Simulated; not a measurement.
# EuAl2Si2: parallel and opposed starts, part 2 of 2

Aim: find out whether EuAl2Si2 carries moments, and which collinear order costs least.

Plane-wave spin-polarised DFT; first run at PBEsol with U = 6 eV on Eu f; each input names its own settings.

So far. Step 2 (Order 1, typed as ferro +): The run ends ferromagnetic, with moments up to 6.87 μB.

### 2. Order 1, typed as ferro + (continued)

Level of this step: PBEsol with U = 6 eV on Eu f; plane-wave spin-polarised DFT, collinear, default PAW files, self-consistent single point.

ELF in the ac plane at fractional y = 0.333, with atoms of Al and Si within 0.2 Å of it. It is the smooth field of the valence electrons, not physical close to the nuclei.

Ten even steps from '_' (0.05) to '@' (0.86), each cell a mean:
```
__..::..____..--++****==..__
____________--**%%@@%%##--..
..________::**%%@@@@@@@@##==
--..____::++%%@@@@%%@@@@%%**
**--..::++##@@%%**++++##@@%%
##++--==**%%@@##==++==++%%@@
%%**==++##%%%%**::----==%%@@
##**==++##%%%%##==::--**%%%%
**++====**##%%%%##****##%%%%
++==----++**####%%%%%%%%##**
==--::::--==**##%%%%%%##**++
--::::::----++**%%%%%%##++==
----::::--==++++======++++==
====--====++++::______..==++
**++==++**##**::__..____++##
##******##%%##--__..__..##%%
%%##**##%%%%%%**..____==%%%%
%%######%%%%%%##==::--**%%%%
####**######****======++**##
++==============--------====
..........::::..........::::
____....____________________
__......__________..________
__..::::________::::::..____
```
Columns run along a (4.2 Å), rows up along c (7.3 Å). Atoms in or near the plane, at fractional coordinates: Al at (0.67, 0.37), Si at (0.67, 0.74).

### 3. Run 2 (antiferro q=(0,1/2,0) +−)

Wavevectors q are in fractions of the reciprocal vectors of the first cell as typed.

Opposed moments come next; the k mesh has the same density, so that energies compare.

The cell is doubled to 10 atoms to hold this order.

File input.yaml:

```yaml
crystal:
  lattice:
    - [4.181, 0.0, 0.0]
    - [-4.181, 7.2417044264, 0.0]
    - [0.0, 0.0, 7.259]
  atoms:
    - { symbol: Eu, position: [0.0, 0.0, 0.0], spin: 7.0 }
    - { symbol: Eu, position: [0.0, 0.5, 0.0], spin: -7.0 }
    - { symbol: Al, position: [0.3333333333, 0.3333333334, 0.6298] }
    - { symbol: Al, position: [0.3333333333, 0.8333333333, 0.6298] }
    - { symbol: Al, position: [0.6666666667, 0.1666666666, 0.3702] }
    - { symbol: Al, position: [0.6666666667, 0.6666666666, 0.3702] }
    - { symbol: Si, position: [0.3333333333, 0.3333333334, 0.2617] }
    - { symbol: Si, position: [0.3333333333, 0.8333333333, 0.2617] }
    - { symbol: Si, position: [0.6666666667, 0.1666666666, 0.7383] }
    - { symbol: Si, position: [0.6666666667, 0.6666666666, 0.7383] }
magnetization:
  spin_polarized: true
kpoints:
  mp_grid: { grid: [12, 6, 6] }
hamiltonian:
  xc: pbesol
  hubbard:
    sites: [{ species: Eu, l: f, u_eff: 6.0 }]
    projectors: ortho-atomic
scf:
  occupations: { method: fermi_dirac, width: 0.1 }
  lower_state_search: "off"
checkpoint:
  write: ground.run
  compress: false
  write_wavefunctions: false
  write_every: 100000
```

The run is started by

```
> dft run input.yaml --threads 4 --pin off --max-ram 8192MiB --backend cpu --events-out ev --progress --plain --runs-dir out
```

Numbers of over 12 decimals in the logs are rounded to 6 here.

The program printed:

```text
[...]
Crystal: 10 atoms, lattice volume = 219.785 Å³
Basis set: ecut = 420 eV, 4225 PW (Γ)
Bands: 48, of which v1, the nominal top of the filled ones, is band 31 counted from 1 (30 counted from 0)
Symmetry: 4 space group operations
[...]
k-points: 134 of 432
[...]
Starting moments: Σ|m| = 14 μB on 2 of 10 sites
Starting magnetic order: antiferromagnet; a translation exchanges its spin sublattices: spin-degenerate at every k-point
[...]
WARN: the translation (0, 0.5, 0) carries every atom to within crystal.symmetry.tolerance of an atom of its element with the starting moment reversed, but both spin channels are solved: site 2 translated lies 7.07e-11 (fractional; 3.62e-10 Å) from site 3 (counted from 0 in this solve's list of atoms, which can differ from the deck's where the deck declares a space group, asks for a supercell or sets defects), and one [...]
SCF iter   1: F=—  HF=-21913.061362 eV  |F-HF|=—  |Δ(HF+E_count)|=         —  Δρ=1.74e-1 (↑1.74e-1 ↓1.74e-1)  dr2=8.82e0  dr2_m=5.90e1  M=-0.000 μB ∫|m|=14.900 μB  β_m=1.00  ethr=3.10e-3  ⟨swp⟩=7.4  Hψ=67395  notcnv=0  defer=129
[...]
SCF iter  15: F=-21915.701929 eV  HF=-21915.701929 eV  |F-HF|=2.14e-9  |Δ(HF+E_count)|=   7.28e-7  Δρ=1.35e-6 (↑1.35e-6 ↓1.35e-6)  dr2=2.52e-8  dr2_m=1.51e-9  M=-0.000 μB ∫|m|=14.324 μB  ethr=1.61e-10  ⟨swp⟩=2.9  Hψ=42854  notcnv=0
SCF 1 converged in 15 iterations: F = -21915.701929 eV  dr2 = 2.52e-8
[...]
SCF converged after 15 iterations
Magnetization: -0.0000 μB (31.0000 up, 31.0000 down)
Absolute magnetization: 14.3266 μB (∫|ρ↑−ρ↓|, with the PAW one-centre terms)
[...]
Per-site moments (μB) at R_I (Å): [(6.876795, 1.267101), (-6.876795, 1.267101), (-0.00142948, 1.047396), (0.00142948, 1.047396), (0.00142948, 1.047396), (-0.00142948, 1.047396), (0.00221749, 1.047396), (-0.00221748, 1.047396), (-0.00221748, 1.047396), (0.00221749, 1.047396)]
Free energy (F): -21915.701929 eV
[...]
Internal energy: -21915.652674 eV  (E = F + TS)
E sigma→0 (E₀):  -21915.677301 eV
Entropy (-TS):   -0.049256 eV (-4.926 meV/atom)
Fermi energy:    7.842464 eV
[...]
Occupation matrices written to <dir>
```

It took 56 s on 4 threads of Arm Neoverse V2, shared host; peak memory 2.6 GiB.

Site moment by atom:

```
atom  site moment (μB)
 Eu1              6.88
 Eu2             -6.88
 Al3              0.00
 Al4              0.00
 Al5              0.00
 Al6              0.00
 Si7              0.00
 Si8              0.00
 Si9              0.00
Si10              0.00
```

The run ends antiferromagnetic, with moments up to 6.88 μB, 0.692 meV an atom above the first run in free energy.

### 4. Ranking

Lowest of the starts tried; no proof of the ground state. Ranking, by row:

```
             typed order        final state  order kept  energy over the lowest (meV an atom)  energy (meV a magnetic atom)  largest moment (μB)  net moment (μB a cell)  atoms
                 ferro +      ferromagnetic         yes                                     0                             0                6.875                   7.013      5
antiferro q=(0,1/2,0) +-  antiferromagnetic         yes                                 0.692                         3.461                6.877                       0     10
```

### 5. What came out

| Property | Result |
| --- | --- |
| lowest state found | ferromagnetic (typed ferro +) |
| largest site moment in that state | 6.87 μB |
| net moment a cell in that state | 7.01 μB |
| next state | antiferromagnetic, 3.46 meV a magnetic atom higher |

Of the runs that finished, the ferromagnetic state from the start «ferro +» lies lowest, with moments up to 6.87 μB, 3.5 meV a magnetic atom below the next, an antiferromagnetic state. The moments on Eu change by no more than 1 % between the orders, so they keep their size. A coupling run on the lowest state with moments reads a negative rotation (-1.9 meV a cell at q = (0.00, 0.00, -0.50) of its cell, a point of a coarse mesh), so another order, collinear or not, may lie lower; for orders in the ranking the self-consistent energies outweigh this reading.

To bear in mind: Only free energies at a smearing of 0.1 eV are compared; with states at the Fermi level the differences shift at zero width. Only the starts of this study were tried; further patterns, canted and longer-period orders are not in the ranking. The cell is a database entry; whether it is the phase that this substance takes at low temperature was not checked, so the results belong to this structure alone. The program's own search for lower states was off in the run that this rests on. The 4f shell is half filled, so it carries no orbital moment to first order.

[Logs and program files are shortened in this print: banners, set-up blocks, solver, clock and traceback lines can be left out without a mark of their own.]

[Logs are printed without paths, hosts, clocks, repeated set-up lines and the standing remarks that a program may print on its own settings, such as how far it seeks lower states.]

[Hosts, paths, dates, database ids (printed as entryN), source tags and the programs' standing remarks are cut or masked in the printed files.]

[Where a cell is said to come from a database of computed structures, the database is the Materials Project.]
